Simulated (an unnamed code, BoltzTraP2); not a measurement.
# Carriers in BeS, part 2 of 4

Wanted: the gap, valleys, effective masses and constant-relaxation-time transport of BeS.

unnamed code; DFT LDA, scalar-relativistic, plane waves, PAW.

So far, gap on the ground-state mesh (eV): step 2 (a first look on a coarse mesh) 2.90; step 3 (relaxing cell and atoms, k-mesh 8×8×8, smearing width 0.02 eV) 2.82. The relaxed cell has a = 4.796 Å (conventional setting).

The database entry behind the starting cell differs from later determinations by our own check (0.1 to 0.3 % short, probably kX units), so it need not match the best structure at ambient conditions.

### 5. Band mesh and path

A mesh of 24×24×24 points at fixed density shows where the extrema lie and feeds the interpolation.

input.yaml

```yaml
crystal:
  lattice:
    - [0.0, 2.3982014412, 2.3982014412]
    - [2.3982014412, 0.0, 2.3982014412]
    - [2.3982014412, 2.3982014412, 0.0]
  atoms:
    - { symbol: Be, position: [0.0, 0.0, 0.0] }
    - { symbol: S, position: [0.75, 0.75, 0.75] }
kpoints:
  mp_grid: { grid: [8, 8, 8] }
  band_path:
    path:
      - [[0.0, 0.0, 0.0], [-0.5, -0.5, 0.0], [-0.375, -0.375, 0.25]]
      - [[-0.375, 0.0, 0.375], [0.0, 0.0, 0.0], [0.0, 0.0, 0.5], [-0.5, -0.25, 0.25], [-0.5, -0.5, 0.0]]
    npoints: 8
hamiltonian:
  xc: lda
scf:
  occupations: { method: gaussian, width: 0.01 }
  n_extra_bands: 8
output:
  eigenvalues: true
  boltztrap: { nscf_kmesh: [24, 24, 24] }
checkpoint:
  read: start.run
  write: ck
  compress: false
  write_wavefunctions: false
  write_every: 100000
```

Run with:

```bash
$ dft run input.yaml --threads 2 --pin off --max-ram 5120MiB --backend cpu --events-out ev --progress --plain --runs-dir out
```

Numbers of over 12 decimals in the logs are rounded to 6 here.

The program printed:

```text
[...]
Crystal: 2 atoms, lattice volume = 27.586 Å³
Basis set: ecut = 420 eV, 537 PW (Γ)
Bands: 12, of which v1, the nominal top of the filled ones, is band 4 counted from 1 (3 counted from 0)
Symmetry: 24 space group operations
[...]
k-points: 29 of 512 (time reversal used)
[...]
SCF iter   2: F=-960.018890 eV  HF=-960.018890 eV  |F-HF|=2.22e-10  |Δ(HF+E_count)|=   3.19e-8  Δρ=9.71e-7  dr2=2.81e-10  ethr=3.42e-12  ⟨swp⟩=3.8  Hψ=989  notcnv=0
SCF 1 converged in 2 iterations: F = -960.018890 eV  dr2 = 2.81e-10
[...]
NSCF: frozen V_eff on 50 k-points
[...]
SCF converged after 2 iterations
Free energy (F): -960.018890 eV
[...]
Internal energy: -960.018890 eV  (E = F + TS)
E sigma→0 (E₀):  -960.018890 eV
Fermi energy:    6.966598 eV
[...]
--- Band table (eV; the first three rows and the last of 29) ---
  k-point 0: bands = [-8.3427, 5.5543, 5.5543, 5.5543, 11.0549, 11.0549, 11.0549, 11.4956, ... 4 higher]
  k-point 1: bands = [-8.1565, 4.2946, 5.3402, 5.3402, 11.0465, 11.4276, 11.4276, 12.7788, ... 4 higher]
  k-point 2: bands = [-7.6404, 2.1015, 4.9188, 4.9188, 11.0404, 11.9847, 11.9847, 14.8790, ... 4 higher]
  k-point 28: bands = [-5.9807, 1.1808, 1.4449, 1.9822, 11.8777, 13.4166, 13.9229, 14.5042, ... 4 higher]
```

Elapsed: 4.1 s, on 2 threads of Arm Neoverse V2, shared host; peak memory 0.29 GiB; 7.9 s of CPU time.

The electronic bands at the labelled points (eV, zero at the Fermi level of the run; v1 is the highest filled band, c1 the lowest empty one):

| point | v3 | v2 | v1 | c1 | c2 | c3 | c4 |
| --- | --- | --- | --- | --- | --- | --- | --- |
| Γ | -1.41 | -1.41 | -1.41 | 4.09 | 4.09 | 4.09 | 4.53 |
| halfway | -4.23 | -3.13 | -3.13 | 2.83 | 5.06 | 7.24 | 7.24 |
| X | -6.62 | -4.20 | -4.20 | 1.41 | 3.34 | 11.39 | 11.39 |
| halfway | -6.50 | -4.79 | -4.08 | 1.97 | 3.98 | 10.62 | 10.93 |
| U | -6.13 | -5.76 | -3.73 | 2.73 | 5.99 | 9.12 | 9.99 |
| jump to K | -6.13 | -5.76 | -3.73 | 2.73 | 5.99 | 9.12 | 9.99 |
| halfway | -5.09 | -3.68 | -2.04 | 4.79 | 5.36 | 5.75 | 7.27 |
| Γ | -1.41 | -1.41 | -1.41 | 4.09 | 4.09 | 4.09 | 4.53 |
| halfway | -4.87 | -2.05 | -2.05 | 4.07 | 5.02 | 5.02 | 7.91 |
| L | -7.47 | -2.50 | -2.50 | 4.04 | 4.98 | 4.98 | 9.66 |
| halfway | -6.92 | -4.32 | -3.37 | 4.48 | 5.11 | 7.72 | 9.05 |
| W | -5.79 | -5.52 | -4.98 | 4.91 | 6.45 | 6.96 | 7.54 |
| halfway | -6.37 | -4.71 | -4.63 | 2.71 | 4.40 | 9.70 | 9.99 |
| X | -6.62 | -4.20 | -4.20 | 1.41 | 3.34 | 11.39 | 11.39 |

The electronic bands as a text plot (rows in eV, shown from -7.5 to 4.5 only):

```
    4.3 |++     ++      +     ++   ++++++++++++++++++++      +
    3.8 | +++     +    +    ++                              + ++
    3.3 |    +     ++++    +                                    +
    2.8 |     ++         ++                                  +
    2.3 |       ++      +                                     +
    1.8 |         +++ ++                                       +
    1.3 |            +                                          +
    0.8 |
    0.3 |
   -0.2 |
   -0.7 |
   -1.2 |*                           ***
   -1.7 | *                      *****  ****
   -2.2 |  **                 ***  **       ****
   -2.7 |    *              **   ****    **     *****
   -3.2 |    ***           *                        ***
   -3.7 |       ***      **     *          *         * *
   -4.2 |     **   ******     ** **                   * *      **
   -4.7 |              *                    *          * * ****
   -5.2 |       **      *   **  *                       * ***
   -5.7 |         *      ***  **             **          ***
   -6.2 |          **   ******                          *   **
   -6.7 |            ***                       *      **      ***
   -7.2 |                                       ******
         Γ           X  U|K            Γ         L        W     X
```

The path shows an indirect gap of 2.82 eV (valence top at Γ, conduction bottom at X). The least direct gap is 5.50 eV.

### 6. Effective masses

Central differences along 13 directions give the curvature at each extremum. Two step lengths are used, which the caption names.

input.yaml, the sections that differ from step 5:

```yaml
kpoints:
  mp_grid: { grid: [8, 8, 8] }
output:
  eigenvalues: true
  eigenstates:
    kpoints:
      - [0.0, -0.5, -0.5]
      - [0.0, -0.496946515, -0.496946515]
      - [0.003053485, -0.5, -0.496946515]
      - [0.003053485, -0.496946515, -0.5]
      - [0.00215914, -0.49784086, -0.49568172]
      - [-0.00215914, -0.49784086, -0.5]
      - [0.00215914, -0.49568172, -0.49784086]
      - [-0.00215914, -0.5, -0.49784086]
      [... 98 more points cut here ...]
# crystal, hamiltonian, scf, checkpoint: as in step 5
```

The program printed:

```text
[...]
Crystal: 2 atoms, lattice volume = 27.586 Å³
Basis set: ecut = 420 eV, 537 PW (Γ)
Bands: 12, of which v1, the nominal top of the filled ones, is band 4 counted from 1 (3 counted from 0)
Symmetry: 24 space group operations
[...]
k-points: 29 of 512 (time reversal used)
[...]
SCF iter   2: F=-960.018890 eV  HF=-960.018890 eV  |F-HF|=2.22e-10  |Δ(HF+E_count)|=   3.19e-8  Δρ=9.71e-7  dr2=2.81e-10  ethr=3.42e-12  ⟨swp⟩=3.8  Hψ=989  notcnv=0
SCF 1 converged in 2 iterations: F = -960.018890 eV  dr2 = 2.81e-10
[...]
SCF converged after 2 iterations
Free energy (F): -960.018890 eV
[...]
Internal energy: -960.018890 eV  (E = F + TS)
E sigma→0 (E₀):  -960.018890 eV
Fermi energy:    6.966598 eV
[...]
--- Band table (eV; the first three rows and the last of 29) ---
  k-point 0: bands = [-8.3427, 5.5543, 5.5543, 5.5543, 11.0549, 11.0549, 11.0549, 11.4956, ... 4 higher]
  k-point 1: bands = [-8.1565, 4.2946, 5.3402, 5.3402, 11.0465, 11.4276, 11.4276, 12.7788, ... 4 higher]
  k-point 2: bands = [-7.6404, 2.1015, 4.9188, 4.9188, 11.0404, 11.9847, 11.9847, 14.8790, ... 4 higher]
  k-point 28: bands = [-5.9807, 1.1808, 1.4449, 1.9822, 11.8777, 13.4166, 13.9229, 14.5042, ... 4 higher]
```

Wall time 1.4 s (2 threads); peak memory 0.24 GiB.

Numbers from this step:

| Quantity | Value |
| --- | --- |
| gap | 2.825 eV |
| least direct gap at the extrema | 5.500 eV |

Principal masses from central differences at 0.008 and 0.03 1/Å; none where several bands meet, where no mass tensor could be fitted or where the gap at the point is too small for a parabola. Band extrema:

```
      band  point  k1    k2    k3  valleys in the zone  degeneracy  E - E_VBM (eV)  direct gap there (eV)  m1 (m_e)  m2 (m_e)  m3 (m_e)  DOS mass of one valley (m_e)  conductivity mass (m_e)  non-parabolicity (1/eV)
conduction      X   0  -0.5  -0.5                    3           1           2.825                  5.615     0.276     0.276     0.798                         0.393                    0.353                        -
   valence      Γ   0     0     0                    1           3               0                    5.5         -         -         -                             -                        -                        -
```

Cartesian directions of the cell. Directional masses, by row:

```
      band  point  branch from the edge  offset from the edge (eV)  m along 100 (m_e)  m along 010 (m_e)  m along 001 (m_e)  m along 110 (m_e)  m along 101 (m_e)  m along 011 (m_e)  m along 111 (m_e)
conduction      X                     1                          0              0.798              0.276              0.276               0.41               0.41              0.276              0.353
   valence      Γ                     1                          0              0.527              0.527              0.527               4.22               4.22               4.22               1.27
   valence      Γ                     2                          0              0.527              0.527              0.527              0.527              0.527              0.527               1.27
   valence      Γ                     3                          0              0.337              0.337              0.337              0.216              0.216              0.216              0.193
```

Band alignment, in eV, zero at the valence-band maximum:

```csv
,energy (eV)
conduction X,2.83
valence Γ,0.00
valence Γ,0.00
valence Γ,0.00
```

The refined gap is 2.825 eV, within a few meV of the value on the ground-state mesh. The valence top is threefold here, which spin–orbit coupling would split.

[end of part 2 of 4]

[Launcher and loader lines and one remark on files are left out of these logs.]

[Logs are printed without paths, hosts, clocks, repeated set-up lines and the standing remarks that a program may print on its own settings, such as how far it seeks lower states.]

[Hosts, paths, dates, database ids (printed as entryN), source tags and the programs' standing remarks are cut or masked in the printed files.]
